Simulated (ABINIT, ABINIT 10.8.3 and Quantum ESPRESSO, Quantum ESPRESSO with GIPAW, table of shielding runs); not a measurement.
## NMR shieldings of CaO (Lime) in space group Fm-3m by two methods

How well do two plane-wave methods agree on the shieldings of CaO (Lime) in space group Fm-3m?

Main program and level: ABINIT 10.8.3 and Quantum ESPRESSO with GIPAW; DFT, plane-wave PAW; levels as the steps name them.

Report form: the programs' logs are mostly left out.

**1. The structure**

The structure is cubic, space group Fm-3m (No. 225). Conventional cell: a = 4.813 Å, b = 4.813 Å, c = 4.813 Å, α = 90.00°, β = 90.00°, γ = 90.00°. Nearest to Ca lie 6 O at 2.41 Å. O has 6 Ca at 2.41 Å nearest. Farther neighbours and most contacts between anions are not listed.

**2. GIPAW: ground state**

The first road is linear response to a uniform field, which keeps the symmetry and yields every site at once.

A patched development version of Quantum ESPRESSO; PAW files made with ld1.x from the pslibrary 1.0.0 recipes.

scf.in reads:

```
&control
  calculation = 'scf'
  prefix = 'x'
  outdir = './tmp/'
  pseudo_dir = './'
/
&system
  ibrav = 0
  nat = 2
  ntyp = 2
  ecutwfc = 55
  ecutrho = 330
  nbnd = 10
/
&electrons
  conv_thr = 1.0d-10
  mixing_beta = 0.7
  electron_maxstep = 100
/
ATOMIC_SPECIES
  Ca 40.078 Ca.pbe-spn-kjpaw_psl.1.0.0-gipaw.UPF
  O 15.999 O.pbe-n-kjpaw_psl.1.0.0-gipaw.UPF
CELL_PARAMETERS angstrom
  0.00000000 2.40650000 2.40650000
  2.40650000 0.00000000 2.40650000
  2.40650000 2.40650000 0.00000000
ATOMIC_POSITIONS crystal
  Ca 0.00000000 0.00000000 0.00000000
  O 0.50000000 0.50000000 0.50000000
K_POINTS automatic
  10 10 10 0 0 0
```

Launch:

```
> mpirun -np 4 pw.x -nk 4 -in scf.in > scf.out
```

Run time: 13 s. Hardware: 4 MPI ranks of Arm Neoverse V2, shared host; peak memory 0.38 GiB.

**3. GIPAW: response**

nmr.in reads:

```
&inputgipaw
  job = 'nmr'
  prefix = 'x'
  tmp_dir = './tmp/'
  restart_mode = 'from_scratch'
  verbosity = 'low'
  q_gipaw = 0.01
  spline_ps = .true.
  conv_threshold = 1.0d-14
  use_nmr_macroscopic_shape = .false.
  pawproj(1) = .true.
  pawproj(2) = .true.
/
```

Launch:

```
> mpirun -np 4 gipaw.x -in nmr.in > nmr.out
```

Elapsed: 73 s, on 4 MPI ranks; peak memory 0.24 GiB; 4.8 min of CPU time.

**4. Converse method: dipole on Ca1; PBE, zora 0, 22 Ha, 5×5×5 (4 shifts)**

A nuclear dipole of one atomic unit is put on one atom. The ground state with the dipole is followed by the k-derivatives of the wave functions, and the induced orbital moment, with its sign turned, is the shielding tensor applied to the dipole's direction; the site's symmetry gives the rest. The dipole breaks time reversal, so the whole zone is sampled. JTH 2.0 datasets hold the cores' Lamb term.

run.abi reads:

```
ndtset 2
acell 3*1.0 Angstrom
rprim
  0.00000000 2.40650000 2.40650000
  2.40650000 0.00000000 2.40650000
  2.40650000 2.40650000 0.00000000
natom 2
ntypat 2
znucl 20 8
typat 1 2
xred
  0.00000000 0.00000000 0.00000000
  0.50000000 0.50000000 0.50000000
pseudos "Ca_PBE_JTH.xml, O_PBE_JTH.xml"
ecut 22
pawecutdg 44
pawovlp -1
kptopt 3
ngkpt 5 5 5
nshiftk 4
shiftk 0.5 0.5 0.5  0.5 0 0  0 0.5 0  0 0 0.5
nband 8
occopt 1
nsym 1
symmorphi 0
istwfk *1
chkprim 0
chksymbreak 0
chksymtnons 0
optforces 0
optstress 0
pawcpxocc 2
usexcnhat 0
paral_atom 0
paral_kgb 0
prtden 0
prteig 0
prtebands 0
prtgsr 0
natnd 1
iatnd 1
atndlist 1 0 0
tolvrs1 1d-14
nstep1 50
rfddk2 1
rfdir2 1 1 1
iscf2 -3
getwfk2 -1
orbmag2 2
tolwfr2 1d-18
nstep2 30
prtwf2 0
```

Launch:

```
> abinit run.abi > log
```

Along the dipole the shielding is 961.0 ppm. The Chern vector, which should vanish, has length 9.5e-09.

**5. Converse method: dipole on Ca1; PBE, zora 0, 22 Ha, 4×4×4 (4 shifts)**

Against the first converse run the mesh is changed, to see how fast the orbital moment converges.

Edit run.abi of step 4 so:

```diff
@@ -18,3 +18,3 @@
 kptopt 3
-ngkpt 5 5 5
+ngkpt 4 4 4
 nshiftk 4
```

Launch:

```
> abinit run.abi > log
```

Along the dipole the shielding is 962.0 ppm. The Chern vector, which should vanish, has length 3.7e-08.

**6. Converse method: dipole on Ca1; PBE, zora 0, 22 Ha, 3×3×3 (4 shifts)**

Edit run.abi of step 5 so:

```diff
@@ -18,3 +18,3 @@
 kptopt 3
-ngkpt 4 4 4
+ngkpt 3 3 3
 nshiftk 4
```

Launch:

```
> abinit run.abi > log
```

Along the dipole the shielding is 968.6 ppm. The Chern vector, which should vanish, has length 3.3e-07. In mesh series on salts like this, lengths over 2.5e-7 went with errors from several ppm on light ions to many hundreds on heavy ones, so the run counts as not converged.

**7. Cost against result**

The runs with the dipole on the other atom differ from those above in iatnd alone.

```csv
level,dipole on,shielding along it (ppm),Chern vector
"PBE, zora 0, 22 Ha, 5×5×5 (4 shifts)",Ca1,961.0,9.5e-09
"PBE, zora 0, 22 Ha, 5×5×5 (4 shifts)",O2,-152.8,1.0e-08
"PBE, zora 0, 22 Ha, 4×4×4 (4 shifts)",Ca1,962.0,3.7e-08
"PBE, zora 0, 22 Ha, 4×4×4 (4 shifts)",O2,-153.7,4.8e-08
"PBE, zora 0, 22 Ha, 3×3×3 (4 shifts)",Ca1,968.6,3.3e-07
"PBE, zora 0, 22 Ha, 3×3×3 (4 shifts)",O2,-163.8,5.1e-07
```

Isotropic shieldings in ppm, all without the macroscopic shape term. Core time is summed over the runs of a row, on shared hosts.

```csv
method,functional,relativity,cutoff,mesh,core time,σ Ca1,σ O2
GIPAW,PBE,scalar,55 Ry,10×10×10,5.7 min,967.1,-150.8
converse,PBE,zora 0,22 Ha,"5×5×5, 4 shifts",-,961.0,-152.8
converse,PBE,zora 0,22 Ha,"4×4×4, 4 shifts",-,962.0,-153.7
converse (too coarse for a site),PBE,zora 0,22 Ha,"3×3×3, 4 shifts",-,968.6,-163.8
```

**8. Results**

```
σ_iso of 43Ca (Ca1), GIPAW            : 967.1 ppm
σ_iso of 43Ca (Ca1), converse, zora 0 : 961.0 ppm
σ_iso of 17O (O2), GIPAW              : -150.8 ppm
σ_iso of 17O (O2), converse, zora 0   : -152.8 ppm
```

What this shows: Without spin-orbit coupling the converse values lie -6.1 ppm (Ca1) and -2.0 ppm (O2) from GIPAW's. From mesh 4×4×4, 4 shifts to 5×5×5, 4 shifts the converse values move by -1.0 ppm (Ca1) and +0.8 ppm (O2). GIPAW's log warns of levels that differ between two diagonalisations, on empty bands alone, which the response doesn't use. GIPAW's log counts at most 2 levels as not converged, no more than its empty bands; which ones isn't printed. This build of gipaw.x prints that it isn't audited and that its numbers are no references by themselves. GIPAW's mesh and the cutoffs were not varied. Atoms are fixed at the given structure, with no thermal motion. The shape term of a sphere, left out, would add about 6 ppm to every shielding, by GIPAW's valence susceptibility.

[Logs are printed without paths, hosts, clocks, repeated set-up lines and the standing remarks that a program may print on its own settings, such as how far it seeks lower states.]

[Hosts, paths, dates, database ids (printed as entryN), source tags and the programs' standing remarks are cut or masked in the printed files.]

[This study's Quantum ESPRESSO runs used a patched development version (8.0dev).]
